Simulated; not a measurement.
# The substitutional impurity Al_Si in SiO2 (P3_121) at charge 0, part 2 of 2

How does the lattice of SiO2 (P3_121) respond to Al_Si at charge 0, and which states lie at the filling edge? The model is a cell of 72 host atoms with 1 Si taken out and 1 Al put in.

Plane-wave PAW DFT, r2SCAN; relaxation and single points of a defect supercell.

So far: Set-up; Relaxation, r2SCAN.

## (3) Single point on the relaxed structure

Level of this step: plane-wave PAW DFT, r2SCAN; single point of a neutral defect supercell on the structure relaxed with r2SCAN; PAW set soft_1.

Defect states can disperse in a cell of this size, so the energy is taken again at a 2×2×2 shifted mesh, on the relaxed structure. This run also reports how far each state near the gap is spread, and the spin density at the nuclei.

The sampling is now a 2×2×2 shifted mesh.

q0_M1.point/input.yaml

```yaml
crystal:
  checkpoint: "../q0_M1.relax.run"
  host: checkpoint
basis:
  ecutwfc: 500
  xc_grid: 2
hamiltonian:
  xc: r2scan
  pseudopotentials: { kind: paw, paw: { folder: soft_1 } }
kpoints:
  mp_grid: { grid: [2, 2, 2], shift: [0.5, 0.5, 0.5] }
magnetization:
  spin_polarized: true
  initial_magnetization: 1
  spin_locking: { lock_magnetization: hard }
scf:
  occupations: { method: fermi_dirac, width: 0.01 }
  max_iter: 60
output:
  forces: true
  eigenvalues: true
  charged_corrections:
    epsilon: [2.49, 2.49, 2.52]
    static_epsilon: [4.64, 4.64, 4.86]
    defect_position: [0.265514, 0.265514, 0.5]
  eigenstates: { localisation: true }
  populations: true
  efg: {}
checkpoint:
  read: "../q0_M1.relax.run"
  write: "../q0_M1.point.run"
  compress: false
  write_wavefunctions: false
  write_every: 100000
```

Started as:

```sh
dft run input.yaml --threads 8 --pin off --max-ram 22609MiB --backend cpu --events-out ev --progress --plain --runs-dir out
```

Numbers of over 12 decimals in the logs are rounded to 6 here.

Log:

```text
[...]
crystal.checkpoint: the structure is that of <dir>, a `relax` run, at its step 8: its result, under r2scan at a charge of 0 e; 72 atoms read, 0 with a starting moment; crystal.structure_sha256 for this input is
[...]
Crystal: 72 atoms, lattice volume = 908.797 Å³
Basis set: ecut = 500 eV, 23025 PW (Γ), exchange–correlation on 144×144×160 points (8 copies of the dense FFT grid, shifted against one another)
Bands: 264, of which v1, the nominal top of the filled ones, is band 192 counted from 1 (191 counted from 0)
Symmetry: 1 space group operations
[...]
k-points: 4 of 8 (time reversal used)
[...]
Stability of the state it starts from, as read at its close in the collinear treatment: not read, because the mixer in use, unlike msr1, does not test its closes by its own steps (another_mixer); its run was given moments
Starting moments: Σ|m| = 1 μB on 72 of 72 sites; this step starts from the density that it was given
[...]
SCF iter  13: F=-42620.918727 eV  HF=-42620.918727 eV  |F-HF|=5.97e-10  |Δ(HF+E_count)|=   1.43e-9  Δρ=5.06e-7 (↑2.60e-7 ↓5.06e-7)  dr2=4.04e-9  dr2_τ=8.03e-11  dr2_m=3.57e-10  M=1.000 μB ∫|m|=1.158 μB  ethr=4.61e-12  ⟨swp⟩=3.0  Hψ=3880  notcnv=0
SCF 1 converged in 13 iterations: F = -42620.918727 eV  dr2 = 4.04e-9
[...]
this state was not tested for a lower state beside it, because the mixer in use, unlike msr1, does not test its closes by its own steps (another_mixer; see scf.mixing.algorithm and scf.lower_state_search)
SCF converged after 13 iterations
Magnetization: 1.0000 μB (192.0000 up, 191.0000 down)
Absolute magnetization: 1.1581 μB (∫|ρ↑−ρ↓|, with the PAW one-centre terms)
[...]
Per-site moments (μB) at R_I (Å): [(-6.732305405554275e-5, 0.665744), (-0.00154175, 0.663356), (-4.528003626995913e-5, 0.665274), [... 69 left out ...]
Free energy (F): -42620.918727 eV
[...]
Internal energy: -42620.918695 eV  (E = F + TS)
E sigma→0 (E₀):  -42620.918711 eV
Entropy (-TS):   -0.000032 eV (-0.000 meV/atom)
Fermi energy:    2.181576 (↑ 5.478070, ↓ 2.181576) eV
[...]
--- Forces (eV/Å), atoms counted from 1 ---
  atom   1  Si    -0.00498086     0.00281575     0.00633533
  atom   2  Si    -0.01530445     0.01330100    -0.00697111
  [... 1 atom left out ...]
  atom   4  O      0.00846317    -0.00526419     0.00717095
  [... 4 atoms left out ...]
  atom   9  O     -0.00249223     0.00050519    -0.00721196
  atom  10  Al     0.01112858     0.01199182    -0.00262169
  [... 1 atom left out ...]
  atom  12  Si    -0.01441419    -0.01327024     0.00928063
  [... 1 atom left out ...]
  atom  14  O      0.00012175    -0.00620972     0.00201485
  [... 1 atom left out ...]
  atom  16  O     -0.00768701    -0.00263216    -0.01088489
  [... 13 atoms left out ...]
  atom  30  Si     0.00917938    -0.00667683     0.00255989
  [... 1 atom left out ...]
  atom  32  O     -0.00062194     0.00182530    -0.00207574
  [... 5 atoms left out ...]
  atom  38  Si     0.00201788    -0.00011927     0.02636485
  [... 34 atoms left out ...]
  max |Σ_I F_I| component: 1.05e-3 eV/Å
--- PAW observables at the nuclei: V_zz in 10²¹ V/m², potentials from the cell's mean, atoms counted from 1 ---
  [... 2 lines on atoms farther from the defect left out ...]
  atom   2  Si V_zz =    -1.206462   η = 0.3852   by run symmetry: allowed
            electrostatic potential = -1354.223780 V   contact ρ = 12845.463215 e/Å³   contact ρ_s (e/Å³): all electrons -0.109716, valence -0.106493
  [... 2 lines on atoms farther from the defect left out ...]
  atom   4  O  V_zz =    -6.713499   η = 0.0672   by run symmetry: allowed
[...]
atom   9  O  V_zz =    -5.081854   η = 0.7763   by run symmetry: allowed
[...]
atom  10  Al V_zz =    -0.897614   η = 0.0835   by run symmetry: allowed
[...]
atom  12  Si V_zz =    -1.185318   η = 0.4144   by run symmetry: allowed
[...]
atom  14  O  V_zz =    -4.992277   η = 0.8169   by run symmetry: allowed
[...]
atom  16  O  V_zz =    -6.703227   η = 0.0666   by run symmetry: allowed
[...]
atom  30  Si V_zz =    -1.268132   η = 0.8456   by run symmetry: allowed
[...]
atom  32  O  V_zz =    +8.751482   η = 0.1507   by run symmetry: allowed
[...]
atom  38  Si V_zz =    -1.250218   η = 0.8414   by run symmetry: allowed
[...]
--- Band table (eV; the first three rows and the last of 8) ---
[...]
[... further k-points left out ...]
--- Löwdin populations: 72 sites ---
  site symbol       q [e]    m [muB]
     0     Si      2.1973    -0.0004
     1     Si      2.2053    -0.0109
  [... 1 atom left out ...]
     3      O      6.7414     0.2442
  [... 4 atoms left out ...]
     8      O      6.7903     0.1509
     9     Al      1.5491    -0.0275
  [... 1 atom left out ...]
    11     Si      2.2054    -0.0108
  [... 1 atom left out ...]
    13      O      6.7920     0.1471
  [... 1 atom left out ...]
    15      O      6.7421     0.2430
  [... 13 atoms left out ...]
    29     Si      2.2104    -0.0079
  [... 1 atom left out ...]
    31      O      6.7831     0.0134
  [... 5 atoms left out ...]
    37     Si      2.2101    -0.0081
  [... 34 atoms left out ...]
  spilling = 0.013377 (of n_electrons = 383.000000)
```

It took 3.6 min on 8 threads of Arm Neoverse V2, shared host; peak memory 10 GiB; 23 min of CPU time.

Reading the cycles: dr2 is the Hartree energy of the density residual (eV), the measure of convergence; HF is the Harris–Foulkes estimate of the energy, which meets the free energy F at convergence.

Under r2SCAN at a 2×2×2 shifted mesh the largest force component on this structure is 0.03 eV/Å.

From eigenstates.tsv, first k-point; energies on the run's zero. The participation number counts the atoms that a state is spread over, of 72; bands count from 0.

| spin | band | energy (eV) | occupation | participation | largest share on | share |
| --- | --- | --- | --- | --- | --- | --- |
| down | 185 | 1.801 | 1.00 | 38.1 | O58 | 0.05 |
| down | 186 | 1.847 | 1.00 | 34.7 | O49 | 0.05 |
| down | 187 | 1.880 | 1.00 | 39.0 | O69 | 0.05 |
| down | 188 | 1.901 | 1.00 | 37.4 | O23 | 0.05 |
| down | 189 | 2.048 | 1.00 | 15.5 | O14 | 0.15 |
| down | 190 | 2.094 | 1.00 | 9.6 | O9 | 0.22 |
| down | 191 | 2.269 | 0.00 | 7.8 | O4 | 0.21 |
| down | 192 | 9.433 | 0.00 | 67.2 | O61 | 0.02 |
| down | 193 | 10.153 | 0.00 | 54.5 | O49 | 0.03 |
| down | 194 | 10.170 | 0.00 | 54.1 | O5 | 0.03 |
| down | 195 | 10.347 | 0.00 | 66.6 | O67 | 0.02 |
| up | 186 | 1.793 | 1.00 | 37.0 | O14 | 0.06 |
| up | 187 | 1.819 | 1.00 | 40.1 | O70 | 0.05 |
| up | 188 | 1.859 | 1.00 | 35.6 | O68 | 0.05 |
| up | 189 | 1.874 | 1.00 | 32.6 | O7 | 0.05 |
| up | 190 | 1.911 | 1.00 | 40.7 | O42 | 0.04 |
| up | 191 | 1.941 | 1.00 | 24.4 | O9 | 0.10 |
| up | 192 | 9.422 | 0.00 | 67.3 | O61 | 0.02 |
| up | 193 | 10.142 | 0.00 | 55.2 | O17 | 0.03 |
| up | 194 | 10.156 | 0.00 | 55.0 | O5 | 0.03 |
| up | 195 | 10.334 | 0.00 | 66.8 | O67 | 0.02 |
| up | 196 | 10.864 | 0.00 | 63.7 | O69 | 0.03 |

Under r2SCAN at the first k-point of a 2×2×2 shifted mesh, the highest filled state is spin down, spread over 10 of 72 atoms, and the lowest empty one, 0.18 eV above it, is spin down, spread over 8 of 72 atoms.

Löwdin populations of the atoms near the centre, and their excess over far atoms of the same element, which can also hold differences between inequivalent host sites (the log counts sites from 0):

| atom | distance from the centre (Å) | electrons | excess |
| --- | --- | --- | --- |
| Al10 | 0.08 | 1.549 | - |
| O4 | 1.69 | 6.741 | -0.049 |
| O16 | 1.69 | 6.742 | -0.048 |
| O9 | 1.77 | 6.790 | 0.000 |
| O14 | 1.77 | 6.792 | 0.002 |
| Si2 | 3.08 | 2.205 | 0.007 |
| Si12 | 3.08 | 2.205 | 0.007 |
| Si30 | 3.14 | 2.210 | 0.012 |

The largest moments in the atoms' spheres: O4 0.18, O16 0.18, O9 0.11, O14 0.11, O6 0.03, O17 0.03 μB.

Isotropic hyperfine couplings from the contact spin densities (Fermi contact term with core polarisation, no dipolar part), the largest:

| atom | isotope | distance from the centre (Å) | contact spin density (e/Å³) | A (MHz) |
| --- | --- | --- | --- | --- |
| Al10 | 27Al | 0.08 | -0.177 | -30.5 |
| O4 | 17O | 1.69 | 0.220 | -19.7 |
| O16 | 17O | 1.69 | 0.219 | -19.7 |
| Si2 | 29Si | 3.08 | -0.110 | 14.4 |
| Si12 | 29Si | 3.08 | -0.109 | 14.3 |
| O9 | 17O | 1.77 | 0.118 | -10.6 |
| O14 | 17O | 1.77 | 0.114 | -10.3 |
| Si38 | 29Si | 3.14 | -0.0729 | 9.6 |
| Si30 | 29Si | 3.14 | -0.0714 | 9.4 |
| O6 | 17O | 3.93 | 0.0268 | -2.4 |

From the caveats of place-levels on the r2SCAN run of this state at a 2×2×2 shifted mesh, each cut to its opening words:

- charge 0 (1 μB): its displacements don't fall off away from the defect: farther atoms stand 0.037 Å off the host's places
- charge 0 (1 μB): flagged: stability check not made

## (4) What came out

| Item | Value |
| --- | --- |
| charge | 0 |
| total moment | 1.00 μB, locked in the input |
| energy gained in the first finished relaxation of this state as set up | 3.79 eV, from the randomly displaced start |
| largest displacement from the ideal sites | 0.18 Å |
| neighbours of Al10 | O 1.72, O 1.72, O 1.74, O 1.74, Si 3.11, Si 3.12, Si 3.12, Si 3.12 Å |
| move of Al10 off its site | 0.08 Å |
| highest filled state at the first k-point | spin down, spread over 10 of 72 atoms |
| lowest empty state at the first k-point | 0.18 eV above it, spin down, spread over 8 of 72 atoms |
| largest moment in an atom's sphere | 0.18 μB on O4; 1 other comes within a tenth of that |
| largest contact hyperfine coupling | -30 MHz (27Al, Al10) |

**Reading.** At charge 0 the cell relaxes by 3.79 eV from its start (a figure that depends in part on that start) in its first finished relaxation; after the last one (r2SCAN) atoms stand up to 0.18 Å from the ideal sites; at the first k-point the highest filled state is spread over 10 of 72 atoms and the lowest empty one lies 0.18 eV above it. place-levels (r2SCAN) holds charge 0 at 1 μB, and puts (+1/0) at 0.00 eV (with band filling) and (0/−1) at 0.82 eV above the valence top, with a gap of 6.60 eV. The energy fell by 3.793 eV from the randomly displaced start; against the sites as typed, O14 ends farthest off, by 0.18 Å. Keep in mind: r2SCAN makes the gap too small and tends to spread out bound carriers.

[Logs are printed without paths, hosts, clocks, repeated set-up lines and the standing remarks that a program may print on its own settings, such as how far it seeks lower states.]

[Hosts, paths, dates, database ids (printed as entryN), source tags and the programs' standing remarks are cut or masked in the printed files.]

[A defect's name tells the site on which it was built; relaxed atoms can leave that site.]

[For some hosts the program warned that the k-mesh of the response run may be too coarse for force constants and the static dielectric constant; such warnings are not shown here.]
